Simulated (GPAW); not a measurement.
# Si K-edge XANES of Si on a C site in HfC, part 2 of 3

What would an atomic-resolution core-loss or X-ray measurement see at and around this defect? System: Si on a C site in HfC.

GPAW 26.7.0; X-ray absorption from dipole matrix elements to empty bands, plane-wave PAW PBE.

So far. Step 3 (The field without a hole): The mesh shows no gap, so the system is treated as a metal and the core electron is put at the Fermi level (neutral cell).

The database entry behind the starting cell differs from later determinations by our own check (about 0.2 % long), so it need not match the best structure at ambient conditions.

## 5. Spectrum with XCH, Si atom 9

The holes are 6.6 Å apart. In GPAW the data set carries the hole's charge, so charge=0 means a charged cell and charge=-1 a neutral one. The excited electron is kept in the cell, where it fills the lowest empty states and screens the hole. After the field has converged, empty bands are computed with the density fixed and the dipole matrix elements are summed.

The absorber has 6 Hf at 2.42 Å (octahedral; the defect atom itself).

File xas.py:

```python
import numpy as np
from ase import Atoms
from ase.parallel import parprint, paropen
from gpaw import GPAW, PW, FermiDirac, Mixer, MixerDif, setup_paths
from gpaw.test import gen
setup_paths.insert(0, '.')
gen('Si', name='fch1s', xcname='PBE', corehole=(1, 0, 1), write_xml=True)
from gpaw.mpi import world
world.barrier()

atoms = Atoms('Hf8SiC7',
    cell=[[0, 4.65, 4.65],
     [4.65, 0, 4.65],
     [4.65, 4.65, 0]],
    scaled_positions=[[0.25, 0.25, 0.25],
     [0.2603638, 0.2603638, 0.7396362],
     [0.2603638, 0.7396362, 0.2603638],
     [0.7396362, 0.2603638, 0.2603638],
     [0.2603638, 0.7396362, 0.7396362],
     [0.7396362, 0.2603638, 0.7396362],
     [0.7396362, 0.7396362, 0.2603638],
     [0.75, 0.75, 0.75],
     [0, 0, 0],
     [0, 0, 0.5],
     [0, 0.5, 0],
     [0.5, 0, 0],
     [0, 0.5, 0.5],
     [0.5, 0, 0.5],
     [0.5, 0.5, 0],
     [0.5, 0.5, 0.5]],
    pbc=True)
atoms.calc = calc = GPAW(legacy_gpaw=True, mode=PW(400, force_complex_dtype=True), xc='PBE', setups={8: 'fch1s'},
    kpts={'size': (4, 4, 4), 'gamma': True}, occupations=FermiDirac(0.1),
    charge=-1, mixer=Mixer(0.1, 5, 50), maxiter=150,
    convergence={'density': 0.0001, 'eigenstates': 1e-6}, txt='scf.txt')
energy = atoms.get_potential_energy() + calc.get_reference_energy()
ef = calc.get_fermi_level()
out = dict(energy=energy, fermi=ef, forces=atoms.get_forces().tolist())
parprint(f'all-electron energy {energy:.4f} eV, Fermi level {ef:.4f} eV')
ev = np.array([[calc.get_eigenvalues(k, s) for k in range(len(calc.get_ibz_k_points()))] for s in range(calc.get_number_of_spins())])
out['homo'], out['lumo'], out['counts'] = ev[ev < ef].max(), ev[ev > ef].min(), sorted(set((ev < ef).sum((0, 2)).tolist()))
out['filled'] = (ev[:, 0] < ef).sum(1).tolist()

from ase.units import Ha
from gpaw.xas import dipole_matrix_elements
nb = int(calc.get_number_of_electrons() / 2) + 136
top, nb = nb, nb + 8 + nb // 12
nscf = calc.fixed_density(kpts={'size': (5, 5, 5), 'gamma': True}, nbands=nb,
    convergence={'bands': top, 'eigenstates': 5e-3}, maxiter=60, txt='nscf.txt')
cell = atoms.cell.array
ops = [cell.T @ U.T @ np.linalg.inv(cell.T) for U in nscf.wfs.kd.symmetry.op_scc]
E = np.arange(-6, 28, 0.1)
fwhm = np.interp(E, [4, 25], [0.9, 3.5])
Y, X, zero, highest = 0, 0, 1e9, 1e9
for spin in range(nscf.get_number_of_spins()):
    wfs = nscf.wfs
    mine = wfs.bd.get_slice()  # this rank's bands
    A = dipole_matrix_elements(wfs.setups[8])
    eps = np.zeros((wfs.kd.nibzkpts, nb))
    d = np.zeros((3, A.shape[1], wfs.kd.nibzkpts, nb), complex)
    for kpt in wfs.kpt_u:
        if kpt.s == spin and 8 in kpt.P_ani:
            eps[kpt.k, mine] = kpt.eps_n * Ha
            d[:, :, kpt.k, mine] = (kpt.weight * wfs.nspins / 2) ** 0.5 * np.inner(A, kpt.P_ani[8])
    world.sum(eps)
    world.sum(d)
    T = np.einsum('amkn,bmkn->abkn', d, d.conj()).real
    T = sum(np.einsum('ai,ijkn,bj->abkn', R, T, R) for R in ops) / len(ops)
    empty = eps > ef
    zero, highest = min(zero, eps[empty].min()), min(highest, eps[:, top - 1].min())
    lines = [(eps, T, empty)] if spin == 0 else lines + [(eps, T, empty)]
for eps, T, empty in lines:
    f = np.einsum('aakn->akn', T).reshape(3, -1)
    x = eps.ravel() - zero
    w = np.interp(x, E, fwhm) / 2.35482
    g = np.exp(-0.5 * ((E[:, None] - x) / w) ** 2) / (w * (2 * np.pi) ** 0.5)
    Y = Y + (f * empty.ravel()) @ g.T
    X = X + (f * ~empty.ravel()) @ g.T
out.update(E=E.round(2).tolist(), xas=Y.tolist(), xes=X.tolist(), zero=zero, valid=highest - zero, nk=len(eps), nb=nb)
for i in range(0, len(E), 10):
    parprint(f'{E[i]:7.2f}', *(f'{v:10.3e}' for v in Y[:, i]))
import json
with paropen('out.json', 'w') as f:
    json.dump(out, f)
```

On the command line:

```bash
$ OMP_NUM_THREADS=1 mpirun -n 4 gpaw python xas.py
```

Numbers of over 12 decimals in the logs are rounded to 6 here.

The program printed:

```text
Input parameters:
  charge: -1
  convergence: {density: 0.0001,
                eigenstates: 1e-06}
  kpts: {gamma: True,
         size: (4, 4, 4)}
  maxiter: 150
  mixer: {backend: pulay,
          beta: 0.1,
          method: separate,
          nmaxold: 5,
          weight: 50}
  mode: {ecut: 400.0,
         force_complex_dtype: True,
         name: pw}
  occupations: {fixmagmom: False,
                name: fermi-dirac,
                width: 0.1}
  setups: {8: fch1s}
  xc: PBE

Initialize ...

[... PAW data sets ...]

Reference energy: -3292307.255715  # eV

Spin-paired calculation

[... convergence settings ...]
Symmetries present (total): 48
  [... symmetry matrices ...]

64 k-points: 4 x 4 x 4 Monkhorst-Pack grid + [1/8,1/8,1/8]
8 k-points in the irreducible part of the Brillouin zone
       k-points in crystal coordinates                weights
   0:     0.00000000    0.00000000    0.00000000          1/64
   1:     0.25000000    0.25000000    0.00000000          6/64
   2:     0.25000000    0.25000000    0.25000000          8/64
   3:     0.50000000    0.25000000   -0.25000000          6/64
   4:     0.50000000    0.25000000    0.25000000         12/64
   5:     0.50000000    0.50000000    0.00000000          3/64
   6:     0.50000000    0.50000000    0.25000000         24/64
   7:     0.50000000    0.50000000    0.50000000          4/64

Wave functions: Plane wave expansion
  Cutoff energy: 400.000 eV
  Number of coefficients (min, max): 3615, 3695
  Pulay-stress correction: 0.000000 eV/Ang^3 (de/decut=0.000000)
  Using FFTW library
  Wavefunction extrapolation:
    Improved wavefunction reuse through dual PAW basis

Occupation numbers: Fermi-Dirac:
  width: 0.1000  # eV

Eigensolver
   Davidson(niter=2)

Densities:
  Coarse grid: 32*32*32 grid
  Fine grid: 64*64*64 grid
  Total Charge: 0.000000

Density mixing:
  Method: separate
  Backend: pulay
  Linear mixing parameter: 0.1
  old densities: 5
  Width of damping distribution: 1.1
  Damping of long wavelength oscillations: 50

[... Hamiltonian set-up ...]
Number of atoms: 16
Number of atomic orbitals: 136
Number of bands in calculation: 82
Number of valence electrons: 129
Bands to converge: occupied

... initialized

Initializing position-dependent things.

Density initialized from atomic densities
Creating initial wave functions:
  82 bands from LCAO basis set

                             Hf
                      Hf
                       Hf

                Hf    C    Hf
              C     Hf

                C     Hf
         C    Hf    C

             C
              C
       Si

Atomic positions and initial magnetic moments

Positions:
   0 Hf     2.325000    2.325000    2.325000    ( 0.0000,  0.0000,  0.0000)
   1 Hf     4.650000    4.650000    2.421383    ( 0.0000,  0.0000,  0.0000)
   2 Hf     4.650000    2.421383    4.650000    ( 0.0000,  0.0000,  0.0000)
   3 Hf     2.421383    4.650000    4.650000    ( 0.0000,  0.0000,  0.0000)
   4 Hf     6.878617    4.650000    4.650000    ( 0.0000,  0.0000,  0.0000)
   5 Hf     4.650000    6.878617    4.650000    ( 0.0000,  0.0000,  0.0000)
   6 Hf     4.650000    4.650000    6.878617    ( 0.0000,  0.0000,  0.0000)
[...]
13 C      2.325000    4.650000    2.325000    ( 0.0000,  0.0000,  0.0000)
  14 C      2.325000    2.325000    4.650000    ( 0.0000,  0.0000,  0.0000)
  15 C      4.650000    4.650000    4.650000    ( 0.0000,  0.0000,  0.0000)

Unit cell:
           periodic     x           y           z      points  spacing
  1. axis:    yes    0.000000    4.650000    4.650000    32     0.1678
  2. axis:    yes    4.650000    0.000000    4.650000    32     0.1678
  3. axis:    yes    4.650000    4.650000    0.000000    32     0.1678

  Lengths:   6.576093   6.576093   6.576093
  Angles:   60.000000  60.000000  60.000000

Effective grid spacing dv^(1/3) = 0.1831

iter:   1  -166.938671
iter:   2  -159.758886   -0.71  -0.89
iter:   3  -152.545830   +0.11  -1.00
iter:   4  -152.872599   -0.79  -1.46
iter:   5  -153.856511   -1.52  -1.51
iter:   6  -153.716254   -0.46  -1.46
iter:   7  -153.412633   -1.65  -1.81
iter:   8  -153.168388   -1.63  -1.93
iter:   9  -153.196012   -2.80  -2.57
iter:  10  -153.162877c  -2.48  -2.35
iter:  11  -153.164883c  -2.92  -3.18
iter:  12  -153.163599c  -4.47  -3.14
iter:  13  -153.163853c  -4.43  -3.54
iter:  14  -153.163694c  -5.55  -3.68
iter:  15  -153.163636c  -5.46  -3.91
iter:  16  -153.163686c  -5.96  -3.90
iter:  17  -153.163677c  -7.43c -4.40c

Converged after 17 iterations.

Dipole moment: (-0.000000, -0.000000, -0.000000) |e|*Ang

Energy contributions relative to reference atoms: (reference = -3292307.255715)

Kinetic:       +241.221988
Potential:     -233.959524
External:        +0.000000
XC:            -156.963485
Entropy (-ST):   -0.111649
Local:           -3.406832
SIC:             +0.000000
--------------------------
Free energy:   -153.219501
Extrapolated:  -153.163677

Showing only first 2 kpts
 Kpt  Band  Eigenvalues  Occupancy
  0    62     11.34092    1.90140
  0    63     11.34092    1.90140
  0    64     12.48770    0.00040
  0    65     12.48770    0.00040

  1    62     11.04226    1.99478
  1    63     11.37477    1.86437
  1    64     11.37480    1.86433
[...]
Fermi level: 11.63684

No gap
No difference between direct/indirect transitions

Forces in eV/Ang:
  0 Hf   -0.00000   -0.00000    0.00000
  1 Hf    0.00000    0.00000   -0.31618
  2 Hf    0.00000   -0.31618    0.00000
  3 Hf   -0.31618    0.00000    0.00000
  4 Hf    0.31618   -0.00000   -0.00000
  5 Hf   -0.00000    0.31618    0.00000
  6 Hf    0.00000    0.00000    0.31618
[...]
13 C     0.00000    0.00000    0.00000
 14 C    -0.00000    0.00000    0.00000
 15 C     0.00000   -0.00000   -0.00000
Scalar-relativistic atomic PBE calculation for Si (Silicon, Z=14)
Core hole in 1s state (1s occupation: 1.0)
450 radial gridpoints.
|------------------------------------------------|
|------------------------------------------------|
[... the atom generator's iteration count ...]

Energy contributions:
-------------------------
Kinetic:     +221.745190
XC:           -16.785200
Potential:   -426.372331
-------------------------
Total:       -221.412342

state      eigenvalue         ekin         rmax
-----------------------------------------------
1s^1.0 :   -71.206846    96.114624        0.072
2s^2.0 :    -6.491723    14.943914        0.433
2p^6.0 :    -4.995075    14.633345        0.356
3s^2.0 :    -0.832019     2.235437        1.584
3p^2.0 :    -0.528006     1.735896        1.752
-----------------------------------------------
(units: Bohr and Hartree)

Generating PAW setup
Kinetic energy of the core from tauc = 214.240136
Cutoffs:
rc(s)=2.000
rc(p)=2.000
rc(d)=2.000
rc(vbar)=1.800
rc(comp)=2.000
rc(nct)=2.000

Kinetic energy of the core states: 213.802523
Charge: 1.0
Core electrons: 9.0
Valence electrons: 4.0
Pseudo-core charge: 0.074419
Shape function alpha=2.500
Pseudo-electron charge 4.463919
state    eigenvalue         norm
--------------------------------
3s(2) :    -0.832019     1.189601
*s    :     0.167981
3p(2) :    -0.528006     1.005149
*p    :     0.471994
*d    :     0.000000
--------------------------------

Diagonalizing with gridspacing h=0.050

state   all-electron     PAW
-------------------------------
3s:      -0.832019    -0.832268
3p:      -0.528006    -0.528057
*d:                   -0.145245
*f:                   -0.019937
-------------------------------
all-electron energy -3292460.4194 eV, Fermi level 11.6368 eV
[...]
25.00  1.319e-06  1.319e-06  1.319e-06
  26.00  1.318e-06  1.318e-06  1.318e-06
  27.00  1.538e-06  1.538e-06  1.538e-06
```

Run time: 79 s. Hardware: 4 MPI ranks of Arm Neoverse V1, shared host; peak memory 0.35 GiB.

The Si K spectrum, Si atom 9, excited-electron core hole (neutral cell) (energy from the lowest empty level; intensity scaled to a mean of 1 over the first 20 eV):

```tsv
E (eV)	intensity
-2.00	0.00
-1.25	0.00
-0.50	0.11
0.25	0.64
1.00	0.65
1.75	0.52
2.50	0.40
3.25	0.61
4.00	0.68
4.75	0.72
5.50	0.81
6.25	0.50
7.00	0.33
7.75	0.58
8.50	0.62
9.25	0.58
10.00	0.86
10.75	1.21
11.50	1.35
12.25	1.51
13.00	1.97
13.75	2.50
14.50	2.54
15.25	2.07
16.00	1.58
16.75	1.24
17.50	0.90
18.25	0.58
19.00	0.42
19.75	0.42
20.50	0.49
21.25	0.53
22.00	0.50
22.75	0.43
23.50	0.36
24.25	0.32
25.00	0.29
25.75	0.29
26.50	0.31
27.25	0.36
```

Main maxima below 24 eV (height): 0.7 eV (0.71), 2.0 eV (0.55), 3.7 eV (0.73), 5.4 eV (0.82), 8.2 eV (0.64) and 14.2 eV (2.61). A K edge sees empty p states on the absorber.

The total-energy difference is 1848.82 eV. One term is added: -14.97 eV, since the hole is spin-paired here and a spin-polarised one costs that much less in the free atom (computed apart). The photon energy is then 1833.85 eV. The tabulated edge of the element is 1839 eV. The functional leaves an error of a few eV in such absolute values.

## 6. Reference energy of the cell

The absorbing element, whose data set is made anew, changes for the next run, so it gets a reference energy of its own.

File scf.py:

```python
import numpy as np
from ase import Atoms
from ase.parallel import parprint, paropen
from gpaw import GPAW, PW, FermiDirac, Mixer, MixerDif, setup_paths
from gpaw.test import gen
setup_paths.insert(0, '.')
gen('C', name='nch1s', xcname='PBE', corehole=(1, 0, 0), write_xml=True)
from gpaw.mpi import world
world.barrier()

atoms = Atoms('Hf8SiC7',
    cell=[[0, 4.65, 4.65],
     [4.65, 0, 4.65],
     [4.65, 4.65, 0]],
    scaled_positions=[[0.25, 0.25, 0.25],
     [0.2603638, 0.2603638, 0.7396362],
     [0.2603638, 0.7396362, 0.2603638],
     [0.7396362, 0.2603638, 0.2603638],
     [0.2603638, 0.7396362, 0.7396362],
     [0.7396362, 0.2603638, 0.7396362],
     [0.7396362, 0.7396362, 0.2603638],
     [0.75, 0.75, 0.75],
     [0, 0, 0],
     [0, 0, 0.5],
     [0, 0.5, 0],
     [0.5, 0, 0],
     [0, 0.5, 0.5],
     [0.5, 0, 0.5],
     [0.5, 0.5, 0],
     [0.5, 0.5, 0.5]],
    pbc=True)
atoms.calc = calc = GPAW(legacy_gpaw=True, mode=PW(400, force_complex_dtype=True), xc='PBE', setups={9: 'nch1s'},
    kpts={'size': (4, 4, 4), 'gamma': True}, occupations=FermiDirac(0.1),
    charge=0, mixer=Mixer(0.1, 5, 50), maxiter=150,
    convergence={'density': 0.0001, 'eigenstates': 1e-6}, txt='scf.txt')
energy = atoms.get_potential_energy() + calc.get_reference_energy()
ef = calc.get_fermi_level()
out = dict(energy=energy, fermi=ef, forces=atoms.get_forces().tolist())
parprint(f'all-electron energy {energy:.4f} eV, Fermi level {ef:.4f} eV')
ev = np.array([[calc.get_eigenvalues(k, s) for k in range(len(calc.get_ibz_k_points()))] for s in range(calc.get_number_of_spins())])
out['homo'], out['lumo'], out['counts'] = ev[ev < ef].max(), ev[ev > ef].min(), sorted(set((ev < ef).sum((0, 2)).tolist()))
out['filled'] = (ev[:, 0] < ef).sum(1).tolist()
import json
with paropen('out.json', 'w') as f:
    json.dump(out, f)
```

On the command line:

```bash
$ OMP_NUM_THREADS=1 mpirun -n 4 gpaw python scf.py
```

The program printed:

```text
Input parameters:
  convergence: {density: 0.0001,
                eigenstates: 1e-06}
  kpts: {gamma: True,
         size: (4, 4, 4)}
  maxiter: 150
  mixer: {backend: pulay,
          beta: 0.1,
          method: separate,
          nmaxold: 5,
          weight: 50}
  mode: {ecut: 400.0,
         force_complex_dtype: True,
         name: pw}
  occupations: {fixmagmom: False,
                name: fermi-dirac,
[...]
2s(2) :    -0.505334     1.046026
*s    :     0.494666
2p(2) :    -0.194204     0.955972
*p    :     0.805796
*d    :     0.000000
--------------------------------

Diagonalizing with gridspacing h=0.050

state   all-electron     PAW
-------------------------------
2s:      -0.505334    -0.505970
2p:      -0.194204    -0.194948
*d:                    0.044948
*f:                    0.074429
-------------------------------
all-electron energy -3294309.2381 eV, Fermi level 11.4712 eV
[key lines of the parts left out:]
Converged after 16 iterations.
Dipole moment: (-0.000000, -0.000000, -0.000000) |e|*Ang
Free energy:   -140.621064
Fermi level: 11.47118
```

Wall time 56 s (4 MPI ranks); peak memory 0.32 GiB.

Reference energy: -3294309.238 eV with the cores included.

## 7. Spectrum with XCH, C atom 10

The holes are 6.6 Å apart. The excited electron is kept in the cell, where it fills the lowest empty states and screens the hole. After the field has converged, empty bands are computed with the density fixed and the dipole matrix elements are summed.

The absorber has 6 Hf at 2.33 Å (octahedral; 3.3 Å from the defect atom).

Edit xas.py of step 5 so:

```diff
@@ -6,3 +6,3 @@
 setup_paths.insert(0, '.')
-gen('Si', name='fch1s', xcname='PBE', corehole=(1, 0, 1), write_xml=True)
+gen('C', name='fch1s', xcname='PBE', corehole=(1, 0, 1), write_xml=True)
 from gpaw.mpi import world
@@ -31,3 +31,3 @@
     pbc=True)
-atoms.calc = calc = GPAW(legacy_gpaw=True, mode=PW(400, force_complex_dtype=True), xc='PBE', setups={8: 'fch1s'},
+atoms.calc = calc = GPAW(legacy_gpaw=True, mode=PW(400, force_complex_dtype=True), xc='PBE', setups={9: 'fch1s'},
     kpts={'size': (4, 4, 4), 'gamma': True}, occupations=FermiDirac(0.1),
@@ -57,3 +57,3 @@
     mine = wfs.bd.get_slice()  # this rank's bands
-    A = dipole_matrix_elements(wfs.setups[8])
+    A = dipole_matrix_elements(wfs.setups[9])
     eps = np.zeros((wfs.kd.nibzkpts, nb))
@@ -61,5 +61,5 @@
     for kpt in wfs.kpt_u:
-        if kpt.s == spin and 8 in kpt.P_ani:
+        if kpt.s == spin and 9 in kpt.P_ani:
             eps[kpt.k, mine] = kpt.eps_n * Ha
-            d[:, :, kpt.k, mine] = (kpt.weight * wfs.nspins / 2) ** 0.5 * np.inner(A, kpt.P_ani[8])
+            d[:, :, kpt.k, mine] = (kpt.weight * wfs.nspins / 2) ** 0.5 * np.inner(A, kpt.P_ani[9])
     world.sum(eps)
```

On the command line:

```bash
$ OMP_NUM_THREADS=1 mpirun -n 4 gpaw python xas.py
```

The program printed:

```text
Input parameters:
  charge: -1
  convergence: {density: 0.0001,
                eigenstates: 1e-06}
  kpts: {gamma: True,
         size: (4, 4, 4)}
  maxiter: 150
  mixer: {backend: pulay,
          beta: 0.1,
          method: separate,
          nmaxold: 5,
          weight: 50}
  mode: {ecut: 400.0,
         force_complex_dtype: True,
         name: pw}
  occupations: {fixmagmom: False,
[...]
*p    :     0.215906
*d    :     0.000000
--------------------------------

Diagonalizing with gridspacing h=0.050

state   all-electron     PAW
-------------------------------
2s:      -1.099219    -1.100079
2p:      -0.784094    -0.785584
*d:                   -0.070724
*f:                   -0.014625
-------------------------------
all-electron energy -3294021.0511 eV, Fermi level 11.7274 eV
[...]
26.00  1.692e-04  1.692e-04  1.942e-04
  27.00  1.812e-04  1.812e-04  2.327e-04
[key lines of the parts left out:]
Converged after 17 iterations.
Dipole moment: (-0.000000, -0.000000, -0.000000) |e|*Ang
Free energy:   -156.815287
Fermi level: 11.72739
```

It took 2.9 min on 4 MPI ranks; peak memory 0.52 GiB; 12 min of CPU time.

The C K spectrum, C atom 10, excited-electron core hole (neutral cell) (energy from the lowest empty level; intensity scaled to a mean of 1 over the first 20 eV):

```tsv
E (eV)	isotropic	ε ∥ x	ε ∥ z
-2.0	0.00	0.00	0.00
-1.4	0.00	0.00	0.00
-0.8	0.01	0.02	0.00
-0.2	0.19	0.22	0.13
0.4	0.60	0.59	0.60
1.0	0.73	0.71	0.76
1.6	0.76	0.78	0.72
2.2	1.05	1.12	0.91
2.8	1.08	1.17	0.91
3.4	1.33	1.46	1.08
4.0	1.41	1.44	1.35
4.6	1.59	1.46	1.87
5.2	1.59	1.46	1.84
5.8	1.09	1.05	1.16
6.4	0.82	0.82	0.81
7.0	0.94	0.99	0.86
7.6	1.22	1.24	1.16
8.2	1.34	1.34	1.34
8.8	1.46	1.48	1.42
9.4	1.84	1.85	1.82
10.0	2.15	2.11	2.22
10.6	2.07	2.03	2.16
11.2	1.70	1.66	1.79
11.8	1.36	1.30	1.49
12.4	1.14	1.06	1.29
13.0	0.92	0.87	1.03
13.6	0.73	0.70	0.79
14.2	0.62	0.61	0.64
14.8	0.58	0.60	0.55
15.4	0.56	0.60	0.48
16.0	0.52	0.56	0.42
16.6	0.45	0.49	0.35
17.2	0.36	0.40	0.29
17.8	0.29	0.32	0.24
18.4	0.26	0.28	0.22
19.0	0.26	0.29	0.21
19.6	0.30	0.33	0.23
20.2	0.33	0.37	0.25
20.8	0.37	0.41	0.29
21.4	0.40	0.44	0.33
22.0	0.45	0.48	0.39
22.6	0.51	0.55	0.45
23.2	0.59	0.62	0.52
23.8	0.65	0.68	0.60
24.4	0.70	0.72	0.67
25.0	0.73	0.74	0.73
25.6	0.76	0.74	0.80
26.2	0.80	0.75	0.89
26.8	0.86	0.79	0.99
27.4	0.92	0.83	1.09
```

Main maxima below 24 eV (height): 4.9 eV (1.68) and 10.2 eV (2.17). A K edge sees empty p states; the first features are C p mixed into the empty d states of the Hf neighbours, and the broad ones above probably into the cations' higher empty bands.

The total-energy difference is 288.19 eV. One term is added: -6.71 eV, since the hole is spin-paired here and a spin-polarised one costs that much less in the free atom (computed apart). The photon energy is then 281.48 eV. The functional leaves an error of a few eV in such absolute values.

(Part 2 of 3 ends here.)

[Banner, clock and machine lines of the logs are left out without a mark of their own.]

[Logs are printed without paths, hosts, clocks, repeated set-up lines and the standing remarks that a program may print on its own settings, such as how far it seeks lower states.]

[Hosts, paths, dates, database ids (printed as entryN), source tags and the programs' standing remarks are cut or masked in the printed files.]

[Lists of maxima count a maximum above −3 eV only where it reaches 4 % of the highest in the window and stands out from its surroundings by 2 % of it (1.5 % where it reaches 55 %); shoulders and weaker maxima are passed over, and of the rest the first, up to two pre-edge ones and the few strongest are named.]
